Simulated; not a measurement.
## Charge state −2 of V_Be-P_C in Be2C (Fm-3m)

Wanted: the geometry of V_Be-P_C at charge −2 in Be2C (Fm-3m), and the states that it brings. We take a cell of 81 host atoms with 1 site emptied and P put on another atom's site.

Calculated with an electronic-structure code; plane-wave PAW DFT, PBE, LDA and PBEsol; relaxation and single points of a defect supercell at fixed charge in a uniform background.

## (1) The structure

The cell holds 80 atoms: 53 Be, 26 C and 1 P. Cell: a = 9.182 Å, b = 9.182 Å, c = 9.182 Å, α = 60.0°, β = 60.0°, γ = 60.0°. It derives from Be2C (space group Fm-3m). Nearest the centre at fractional (0.375, 0.542, 0.375): P50 at 0.94 Å, Be13 at 1.79 Å, Be37 at 1.79 Å, Be10 at 1.79 Å, Be49 at 2.36 Å, Be46 at 2.36 Å, Be23 at 2.36 Å, C44 at 2.36 Å. The cell carries charge −2.

As a file:

```xyz
80
Lattice="0.0000 6.4926 6.4926 6.4926 0.0000 6.4926 6.4926 6.4926 0.0000" Properties=species:S:1:pos:R:3 pbc="T T T"
Be    3.2463    3.2463    3.2463
Be    1.0821    1.0821    1.0821
C     0.0000    0.0000    0.0000
Be    5.4105    5.4105    3.2463
Be    3.2463    3.2463    1.0821
C     2.1642    2.1642    0.0000
Be    7.5747    7.5747    3.2463
Be    5.4105    5.4105    1.0821
C     4.3284    4.3284    0.0000
Be    5.4105    3.2463    5.4105
Be    3.2463    1.0821    3.2463
C     2.1642    0.0000    2.1642
Be    7.5747    5.4105    5.4105
Be    5.4105    3.2463    3.2463
C     4.3284    2.1642    2.1642
Be    9.7389    7.5747    5.4105
Be    7.5747    5.4105    3.2463
C     6.4926    4.3284    2.1642
Be    7.5747    3.2463    7.5747
Be    5.4105    1.0821    5.4105
C     4.3284    0.0000    4.3284
Be    9.7389    5.4105    7.5747
Be    7.5747    3.2463    5.4105
C     6.4926    2.1642    4.3284
Be   11.9031    7.5747    7.5747
Be    9.7389    5.4105    5.4105
C     8.6568    4.3284    4.3284
Be    3.2463    5.4105    5.4105
Be    1.0821    3.2463    3.2463
C     0.0000    2.1642    2.1642
Be    5.4105    7.5747    5.4105
Be    3.2463    5.4105    3.2463
C     2.1642    4.3284    2.1642
Be    7.5747    9.7389    5.4105
Be    5.4105    7.5747    3.2463
C     4.3284    6.4926    2.1642
Be    5.4105    5.4105    7.5747
Be    3.2463    3.2463    5.4105
C     2.1642    2.1642    4.3284
Be    7.5747    7.5747    7.5747
C     4.3284    4.3284    4.3284
Be    9.7389    9.7389    7.5747
Be    7.5747    7.5747    5.4105
C     6.4926    6.4926    4.3284
Be    7.5747    5.4105    9.7389
Be    5.4105    3.2463    7.5747
C     4.3284    2.1642    6.4926
Be    9.7389    7.5747    9.7389
Be    7.5747    5.4105    7.5747
P     6.4926    4.3284    6.4926
Be   11.9031    9.7389    9.7389
Be    9.7389    7.5747    7.5747
C     8.6568    6.4926    6.4926
Be    3.2463    7.5747    7.5747
Be    1.0821    5.4105    5.4105
C     0.0000    4.3284    4.3284
Be    5.4105    9.7389    7.5747
Be    3.2463    7.5747    5.4105
C     2.1642    6.4926    4.3284
Be    7.5747   11.9031    7.5747
Be    5.4105    9.7389    5.4105
C     4.3284    8.6568    4.3284
Be    5.4105    7.5747    9.7389
Be    3.2463    5.4105    7.5747
C     2.1642    4.3284    6.4926
Be    7.5747    9.7389    9.7389
Be    5.4105    7.5747    7.5747
C     4.3284    6.4926    6.4926
Be    9.7389   11.9031    9.7389
Be    7.5747    9.7389    7.5747
C     6.4926    8.6568    6.4926
Be    7.5747    7.5747   11.9031
Be    5.4105    5.4105    9.7389
C     4.3284    4.3284    8.6568
Be    9.7389    9.7389   11.9031
Be    7.5747    7.5747    9.7389
C     6.4926    6.4926    8.6568
Be   11.9031   11.9031   11.9031
Be    9.7389    9.7389    9.7389
C     8.6568    8.6568    8.6568
```

Screening for the image-charge correction: ε∞ = 6.98, ε0 = 14.93, computed on the host (DFPT, PBE).

The cell's shortest repeat is 9.2 Å.

Spin is on, and the cell's moment is fixed at 1 μB.

## (2) Relaxation, PBE

Each atom starts 0.05 Å or so off its site in a random direction: a symmetric start keeps its symmetry, and would miss off-centre moves and Jahn–Teller distortions. Forces are taken at the zone centre alone. The cell holds 2 electrons more than the neutral one, with a uniform background that keeps it neutral on the whole. The electron count is odd, so at least one spin is unpaired; this run locks the moment at 1 μB.

Contents of qm2_M1.relax/input.yaml:

```yaml
crystal:
  lattice:
    - [0.0, 2.16419706, 2.16419706]
    - [2.16419706, 0.0, 2.16419706]
    - [2.16419706, 2.16419706, 0.0]
  atoms:
    - { symbol: Be, position: [0.75, 0.75, 0.75] }
    - { symbol: Be, position: [0.25, 0.25, 0.25] }
    - { symbol: C, position: [0.0, 0.0, 0.0] }
  supercell: [3, 3, 3]
  defects: [{ vacancy: 40 }, { substitution: { at: 50, symbol: P } }]
total_charge: -2
basis:
  ecutwfc: 420
  xc_grid: 2
hamiltonian:
  xc: pbe
kpoints:
  mp_grid: { grid: [1, 1, 1] }
magnetization:
  spin_polarized: true
  initial_magnetization: 1
  spin_locking: { lock_magnetization: hard }
scf:
  occupations: { method: fixed }
  max_iter: 60
output:
  forces: true
  charged_corrections:
    epsilon: 6.98
    static_epsilon: 14.93
    defect_position: [0.375, 0.541667, 0.375]
relax:
  f_tol: 0.02
  max_steps: 80
  random_displacement: { amplitude: 0.05, seed: 9409 }
checkpoint:
  write: "../qm2_M1.relax.run"
  compress: false
  write_wavefunctions: true
  write_every: 100000
```

On the command line:

```
dft run input.yaml --threads 2 --pin off --max-ram 3768MiB --backend cpu --events-out ev --progress --plain --runs-dir out
```

Numbers of over 12 decimals in the logs are rounded to 6 here.

The program printed:

```text
[... repeated set-up lines and file paths are left out, and long positions are rounded to six places ...]
Engine: dft, aarch64-unknown-linux-gnu
Pseudopotentials: kind: paw
Pseudopotential: Be, paw, valence charge 2, recommended cutoff 420 eV (normal), Be.paw
Pseudopotential: C, paw, valence charge 4, recommended cutoff 420 eV (normal), C.paw
Pseudopotential: P, paw, valence charge 5, recommended cutoff 420 eV (normal), P.paw
Functional definition: PBE
  parameter kappa = 0.804
  parameter beta = 0.066725
  exchange = pbe_x(kappa = kappa, mu = beta*pi^2/3)
  correlation = pbe_c(beta = beta)
Crystal: 80 atoms, lattice volume = 547.374 Å³
Basis set: ecut = 420 eV, 10777 PW (Γ), exchange–correlation on 128×128×128 points (8 copies of the dense FFT grid, shifted against one another)
Bands: 189, of which v1, the nominal top of the filled ones, is band 109 counted from 1 (108 counted from 0)
Symmetry: 1 space group operations
k-points: 1
Non-local potential: Be, projectors of the file, l = 0: 2, l = 1: 2, l = 2: 1
Non-local potential: C, projectors of the file, l = 0: 2, l = 1: 2, l = 2: 1
Non-local potential: P, projectors of the file, l = 0: 2, l = 1: 2, l = 2: 2
PAW form: soft (Blöchl's): semilocal exchange-correlation on the pseudo side does not see the compensation charge
PAW one-centre angular grid: Be, 110 points (default); XC on 64 Gauss nodes
PAW one-centre angular grid: C, 110 points (default); XC on 64 Gauss nodes
PAW one-centre angular grid: P, 110 points (default); XC on 64 Gauss nodes
Initial density: superposition of atomic densities (chi_scale 0.1, normalization cell, long waves kept (reshape's long-wave potential 0.17 eV rms))
Starting moments: Σ|m| = 1 μB on 80 of 80 sites
Initial wavefunctions: pseudopotential atomic-orbital guess
Functional: x = pbe(κ = 0.804, μ = 0.219515), c = pbe(β = 0.066725)
SCF iter   1: F=—  HF=-12198.802848 eV  |F-HF|=—  |Δ(HF+E_count)|=         —  Δρ=5.12e-2 (↑5.08e-2 ↓5.12e-2)  dr2=7.62e1  dr2_m=2.97e-2  M=1.000 μB ∫|m|=1.001 μB  β_m=0.30  ethr=3.10e-3  ⟨swp⟩=6.0  Hψ=1446  notcnv=0  defer=150
preconditioner: auto → Resta (q_TF=auto, 2.338 Å⁻¹)  ε∞=3.7  [insulator: Δε(μ)=0.086 eV  Ē_g=14.243 eV  n_scr=112 (ndim 8)  ℏωp=23.4 eV  f_vac=0.000  ε∞_Penn≈3.7]
spin=Collinear: Resta preconditioning applied to the charge; magnetization (m = ρ↑ − ρ↓) channel mixes plain (no charge-response kernel on spin).
SCF iter   2: F=—  HF=-12182.387037 eV  |F-HF|=—  |Δ(HF+E_count)|=    1.64e1  Δρ=2.91e-2 (↑2.86e-2 ↓2.91e-2)  dr2=2.48e1  dr2_m=1.15e-2  M=1.000 μB ∫|m|=1.013 μB  β_m=0.49  ethr=3.10e-3  ⟨swp⟩=2.0  Hψ=609  notcnv=0  defer=151
SCF iter   3: F=—  HF=-12175.081279 eV  |F-HF|=—  |Δ(HF+E_count)|=    7.31e0  Δρ=8.25e-3 (↑7.95e-3 ↓8.25e-3)  dr2=1.23e0  dr2_m=1.10e-3  M=1.000 μB ∫|m|=1.072 μB  β_m=0.74  ethr=3.10e-3  ⟨swp⟩=3.0  Hψ=472  notcnv=0  defer=150
SCF iter   4: F=—  HF=-12174.958567 eV  |F-HF|=—  |Δ(HF+E_count)|=   1.23e-1  Δρ=1.20e-3 (↑1.20e-3 ↓1.20e-3)  dr2=3.95e-2  dr2_m=7.05e-5  M=1.000 μB ∫|m|=1.136 μB  β_m=0.74  ethr=5.66e-4  ⟨swp⟩=2.0  Hψ=398  notcnv=0  defer=157
SCF iter   5: F=—  HF=-12174.961642 eV  |F-HF|=—  |Δ(HF+E_count)|=   3.07e-3  Δρ=3.57e-4 (↑3.57e-4 ↓3.37e-4)  dr2=2.59e-3  dr2_m=1.57e-5  M=1.000 μB ∫|m|=1.144 μB  β_m=0.82  ethr=1.82e-5  ⟨swp⟩=3.0  Hψ=410  notcnv=0  defer=157
SCF iter   6: F=—  HF=-12174.963374 eV  |F-HF|=—  |Δ(HF+E_count)|=   1.73e-3  Δρ=1.06e-4 (↑1.06e-4 ↓1.05e-4)  dr2=2.45e-4  dr2_m=6.55e-7  M=1.000 μB ∫|m|=1.148 μB  β_m=0.85  ethr=1.19e-6  ⟨swp⟩=2.0  Hψ=547  notcnv=0  defer=157
SCF iter   7: F=—  HF=-12174.963458 eV  |F-HF|=—  |Δ(HF+E_count)|=   8.42e-5  Δρ=3.44e-5 (↑3.44e-5 ↓3.27e-5)  dr2=3.55e-5  dr2_m=1.27e-7  M=1.000 μB ∫|m|=1.148 μB  β_m=0.80  ethr=1.13e-7  ⟨swp⟩=2.0  Hψ=425  notcnv=0  defer=157
SCF iter   8: F=-12174.963459 eV  HF=-12174.963459 eV  |F-HF|=2.07e-7  |Δ(HF+E_count)|=   7.94e-7  Δρ=7.56e-6 (↑7.22e-6 ↓7.56e-6)  dr2=8.79e-7  dr2_m=9.06e-9  M=1.000 μB ∫|m|=1.149 μB  ethr=4.61e-9  ⟨swp⟩=4.5  Hψ=855  notcnv=0
SCF 1 converged in 8 iterations: F = -12174.963459 eV  dr2 = 8.79e-7
  greatest PAW one-centre occupation: 0.811 electrons in one spin orbital (limit 2), on the P atom at site 49 (counted from 0), in its partial waves of l = 0
relax step   1: F+E_penalty+E_count = -12174.96345939 eV  Δ(F+E_penalty+E_count) = +0.000e0 eV  max|allowed force component| = 3.837e0 eV/Å  Δτ_max = 0.0000 Å  (8 SCF iters, dr2 threshold 1.00e-5 eV, accepted)
[... the SCF cycles and remarks between the steps are left out from here to the last step ...]
relax step   2: F+E_penalty+E_count = -12178.22192420 eV  Δ(F+E_penalty+E_count) = -3.258e0 eV  max|allowed force component| = 2.006e0 eV/Å  Δτ_max = 0.1223 Å  (6 SCF iters, dr2 threshold 1.00e-4 eV, accepted)
relax step   3: F+E_penalty+E_count = -12179.54608209 eV  Δ(F+E_penalty+E_count) = -1.324e0 eV  max|allowed force component| = 4.714e-1 eV/Å  Δτ_max = 0.2000 Å  (7 SCF iters, dr2 threshold 1.00e-4 eV, accepted)
relax step   4: F+E_penalty+E_count = -12178.58003149 eV  Δ(F+E_penalty+E_count) = +9.661e-1 eV  max|allowed force component| = 1.318e0 eV/Å  Δτ_max = 0.1766 Å  (7 SCF iters, dr2 threshold 1.39e-5 eV, rejected (line search))
relax step   5: F+E_penalty+E_count = -12179.68687123 eV  Δ(F+E_penalty+E_count) = -1.408e-1 eV  max|allowed force component| = 1.263e-1 eV/Å  Δτ_max = 0.0553 Å  (9 SCF iters, accepted)
relax step   6: F+E_penalty+E_count = -12179.53253906 eV  Δ(F+E_penalty+E_count) = +1.543e-1 eV  max|allowed force component| = 6.352e-1 eV/Å  Δτ_max = 0.0898 Å  (7 SCF iters, dr2 threshold 9.97e-7 eV, rejected (line search))
relax step   7: F+E_penalty+E_count = -12179.70707544 eV  Δ(F+E_penalty+E_count) = -2.020e-2 eV  max|allowed force component| = 6.294e-2 eV/Å  Δτ_max = 0.0168 Å  (8 SCF iters, accepted)
relax step   8: F+E_penalty+E_count = -12179.70657558 eV  Δ(F+E_penalty+E_count) = +4.999e-4 eV  max|allowed force component| = 8.612e-2 eV/Å  Δτ_max = 0.0125 Å  (7 SCF iters, rejected (line search))
SCF iter   1: F=—  HF=-12179.712268 eV  |F-HF|=—  |Δ(HF+E_count)|=         —  Δρ=4.79e-4 (↑4.79e-4 ↓3.11e-4)  dr2=7.46e-3  dr2_m=1.83e-4  M=1.000 μB ∫|m|=1.176 μB  β_m=0.30  ethr=3.89e-5  ⟨swp⟩=4.0  Hψ=710  notcnv=0  defer=156
SCF iter   2: F=—  HF=-12179.711380 eV  |F-HF|=—  |Δ(HF+E_count)|=   8.88e-4  Δρ=3.37e-4 (↑3.37e-4 ↓2.03e-4)  dr2=3.14e-3  dr2_m=1.01e-4  M=1.000 μB ∫|m|=1.176 μB  β_m=0.58  ethr=3.44e-6  ⟨swp⟩=1.0  Hψ=394  notcnv=0  defer=154
SCF iter   3: F=—  HF=-12179.710869 eV  |F-HF|=—  |Δ(HF+E_count)|=   5.11e-4  Δρ=7.53e-5 (↑7.53e-5 ↓3.49e-5)  dr2=8.14e-5  dr2_m=6.50e-6  M=1.000 μB ∫|m|=1.177 μB  β_m=0.71  ethr=1.45e-6  ⟨swp⟩=2.0  Hψ=413  notcnv=0  defer=154
SCF iter   4: F=—  HF=-12179.711284 eV  |F-HF|=—  |Δ(HF+E_count)|=   4.15e-4  Δρ=2.24e-5 (↑2.24e-5 ↓1.23e-5)  dr2=5.56e-6  dr2_m=5.09e-7  M=1.000 μB ∫|m|=1.177 μB  β_m=0.79  ethr=3.75e-8  ⟨swp⟩=2.0  Hψ=444  notcnv=0  defer=150
SCF iter   5: F=—  HF=-12179.711286 eV  |F-HF|=—  |Δ(HF+E_count)|=   1.88e-6  Δρ=5.06e-6 (↑5.06e-6 ↓4.79e-6)  dr2=3.62e-7  dr2_m=2.54e-8  M=1.000 μB ∫|m|=1.177 μB  β_m=0.89  ethr=2.56e-9  ⟨swp⟩=2.0  Hψ=445  notcnv=0  defer=150
iter 6 did not close the SCF: its close was put off for a magnetic moment that had not settled (scf_convergence_deferred on its scf_iter line)
SCF iter   6: F=-12179.711286 eV  HF=-12179.711286 eV  |F-HF|=1.18e-8  |Δ(HF+E_count)|=   2.07e-7  Δρ=1.15e-6 (↑1.15e-6 ↓1.09e-6)  dr2=3.37e-8  dr2_m=6.63e-10  M=1.000 μB ∫|m|=1.177 μB  β_m=0.90  ethr=4.61e-11  ⟨swp⟩=3.0  Hψ=820  notcnv=0
SCF iter   7: F=-12179.711286 eV  HF=-12179.711286 eV  |F-HF|=1.89e-9  |Δ(HF+E_count)|=   3.31e-9  Δρ=3.30e-7 (↑3.30e-7 ↓3.23e-7)  dr2=3.07e-9  dr2_m=3.02e-11  M=1.000 μB ∫|m|=1.177 μB  ethr=1.55e-11  ⟨swp⟩=1.0  Hψ=825  notcnv=0
SCF 9 converged in 7 iterations: F = -12179.711286 eV  dr2 = 3.07e-9
relax step   9: F+E_penalty+E_count = -12179.71128613 eV  Δ(F+E_penalty+E_count) = -4.211e-3 eV  max|allowed force component| = 1.939e-2 eV/Å  Δτ_max = 0.0061 Å  (7 SCF iters, accepted)
NSCF: frozen V_eff on 1 k-points
the band table was solved once a step of the walk had ended and its energy, with any forces and stress, was formed, with the checks that follow a solve (2243 applications of the Hamiltonian). They found nothing against the state; [...]
SCF converged after 7 iterations
Stability checked in part: among states of this total moment the steps that led to this state did not find it unstable. No probe was made; neither looks for a lower state of another moment (fixed_total_moment; see scf.lower_state_search)
Magnetization: 1.0000 μB (109.0000 up, 108.0000 down)
Absolute magnetization: 1.1813 μB (∫|ρ↑−ρ↓|, with the PAW one-centre terms)
Spin contamination: 0.0016 ħ² per cell (⟨S²⟩ above its minimum at these occupations)
Per-site moments (μB) at R_I (Å): [(0.00265049, 0.723183), (0.00388173, 0.765583), (0.00155687, 0.768028), [... 77 left out ...]
Free energy (F): -12179.711286 eV
Harris-Foulkes:  -12179.711286 eV  (|F-HF|=1.89e-9)
Internal energy: -12179.711286 eV  (E = F + TS)
E sigma→0 (E₀):  -12179.711286 eV
Fermi energy:    11.761191 (↑ 11.761191, ↓ 9.819407) eV
--- Per-component energies (eV) ---
  E_band       = 726.482369
  E_kinetic    = 3706.278857
  E_local      = -2389.847340  (includes V_loc(G=0)·N_el)
  E_nonlocal   = 956.575906
  E_hartree    = 762.482236
  E_xc         = -2433.327505
  E_vxc        = -2810.233109  (∫ρ·V_xc dr)
  E_paw        = -6311.633155  (= ΣΔE_a)
  E_vpaw       = -261.256450  (= ΣTr[D̂ρ^β])
  E_aug_tail   = 0.000196  (compensation charges beyond the density's cutoff)
  E_ewald      = -6470.240481
  E_smearing   = -0.000000  (= −TS)
  E_closure    = 0.000000  (closes the sum)
  E_deformation_potential = -39.189071  (in the stress; not in F)
  Σ components = -12179.711286   (vs F -12179.711286, Δ=0.00e0)
--- Forces (eV/Å), atoms counted from 1 ---
  atom   1  Be    -0.00636004    -0.00058007    -0.00315841
  atom   2  Be     0.00175628     0.00485456     0.00060917
  [... 7 atoms left out ...]
  atom  10  Be     0.00999565     0.01939074     0.00296734
  [... 2 atoms left out ...]
  atom  13  Be    -0.00323512     0.00546608    -0.00463037
  [... 9 atoms left out ...]
  atom  23  Be    -0.00606311    -0.01468072    -0.01186853
  [... 13 atoms left out ...]
  atom  37  Be     0.00452392    -0.00254213    -0.01795477
  [... 3 atoms left out ...]
  atom  41  C      0.00462927    -0.00225611     0.00255314
  [... 2 atoms left out ...]
  atom  44  C     -0.00605916     0.00429291    -0.00304547
  [... 1 atom left out ...]
  atom  46  Be    -0.00128971     0.00140667    -0.00154743
  [... 2 atoms left out ...]
  atom  49  Be    -0.00233464     0.01261228     0.01424541
  atom  50  P      0.01157342    -0.00756414     0.01183625
  [... 17 atoms left out ...]
  atom  68  C      0.00492469    -0.00293825     0.00168410
  [... 12 atoms left out ...]
  max |Σ_I F_I| component: 6.07e-6 eV/Å
--- Charged-cell corrections in eV (Makov–Payne, q = -2.000 e, ε = 14.930) ---
  F (periodic)     = -12179.711286  (uncorrected; the corrections below are reported, never added to it)
  E_corr1          = +0.681083  (monopole, q²α_M/2εL)
  F Makov-Payne    = -12179.030203  (F + E_corr1; no measured alignment; for a localised charge, not one spread in a band: unchecked)
  no potential alignment in this run, which stands beside a crystal: run the host's input off dft write-host-input, and read the two finished runs by dft place-levels (neither reads a slab, a wire or a sheet, whose cell leaves a vacuum)
--- Band table (eV) ---
  k-point 0 ↑: bands = ["-5.4295", "-3.8084", "-3.7912", "-3.7825", [... 181 left out ...] "19.9158", "19.9852", "20.0022", "20.0133"]
  k-point 0 ↓: bands = ["-5.4011", "-3.7775", "-3.7710", "-3.7626", [... 181 left out ...] "19.9417", "20.0240", "20.0245", "20.0479"]
--- Relaxed structure (9 steps of the walk, 6 accepted, 0 SCFs on fresh bases) ---
  F+E_penalty+E_count = -12179.71128613 eV   max|allowed force component| = 1.939e-2 eV/Å
  atoms:
    - { symbol: Be, position: [0.250217, 0.248674, 0.249556] }
    - { symbol: Be, position: [0.081505, 0.084722, 0.083497] }
    [... 7 atoms left out ...]
    - { symbol: Be, position: [0.244455, 0.568557, 0.244993] }
    [... 2 atoms left out ...]
    - { symbol: Be, position: [0.245044, 0.569631, 0.607168] }
    [... 9 atoms left out ...]
    - { symbol: Be, position: [0.064829, 0.755579, 0.423831] }
    [... 13 atoms left out ...]
    - { symbol: Be, position: [0.608784, 0.568615, 0.245118] }
    [... 3 atoms left out ...]
    - { symbol: C, position: [0.326344, 0.328748, 0.327191] }
    [... 2 atoms left out ...]
    - { symbol: C, position: [0.326861, 0.328616, 0.684556] }
    [... 1 atom left out ...]
    - { symbol: Be, position: [0.425798, 0.756092, 0.059199] }
    [... 2 atoms left out ...]
    - { symbol: Be, position: [0.422698, 0.755529, 0.423778] }
    - { symbol: P, position: [0.338285, 0.653585, 0.336635] }
    [... 17 atoms left out ...]
    - { symbol: C, position: [0.684615, 0.328798, 0.327204] }
    [... 12 atoms left out ...]
```

It took 95 s on 2 threads of Arm Neoverse V1, shared host; peak memory 0.96 GiB; 3.1 min of CPU time.

Step by step:

| step | energy less that of the first step (eV) | largest force component (eV/Å) |
| --- | --- | --- |
| 1 | 0.0000 | 3.8365 |
| 2 | -3.2585 | 2.0057 |
| 3 | -4.5826 | 0.4714 |
| 4 | -3.6166 | 1.3183 |
| 5 | -4.7234 | 0.1263 |
| 6 | -4.5691 | 0.6352 |
| 7 | -4.7436 | 0.0629 |
| 8 | -4.7431 | 0.0861 |
| 9 | -4.7478 | 0.0194 |

Relaxation steps 4, 6, 8 were tried and not accepted.

The atoms that moved most (Å, from the sites as typed, ahead of the random displacement, the mean shift of all atoms taken out):

| atom | dx | dy | dz | length |
| --- | --- | --- | --- | --- |
| Be10 | -0.132 | -0.067 | -0.135 | 0.200 |
| Be37 | -0.130 | 0.135 | 0.067 | 0.199 |
| Be13 | 0.063 | 0.124 | -0.124 | 0.186 |
| Be46 | -0.120 | -0.096 | 0.096 | 0.181 |
| Be4 | -0.001 | -0.002 | 0.180 | 0.180 |
| Be28 | 0.179 | 0.002 | -0.002 | 0.179 |
| Be31 | 0.000 | -0.179 | 0.003 | 0.179 |
| Be23 | 0.080 | -0.072 | -0.087 | 0.138 |

The largest force component ends at 0.0194 eV/Å, within the tolerance of 0.02 eV/Å. The energy fell by 4.75 eV, counted from the randomly displaced start.

Neighbours of the ideal centre at the end:

| atom | distance (Å) |
| --- | --- |
| P50 | 0.839 |
| Be13 | 1.932 |
| Be10 | 1.940 |
| Be37 | 1.941 |
| C41 | 2.478 |
| C68 | 2.480 |
| C44 | 2.480 |
| Be23 | 2.486 |
| Be49 | 2.487 |
| Be46 | 2.522 |

[end of part 1 of 2]

[Logs are printed without paths, hosts, clocks, repeated set-up lines and the standing remarks that a program may print on its own settings, such as how far it seeks lower states.]

[Hosts, paths, dates, database ids (printed as entryN), source tags and the programs' standing remarks are cut or masked in the printed files.]

[A defect's name tells the site on which it was built; relaxed atoms can leave that site.]

[For some hosts the program warned that the k-mesh of the response run may be too coarse for force constants and the static dielectric constant; such warnings are not shown here.]
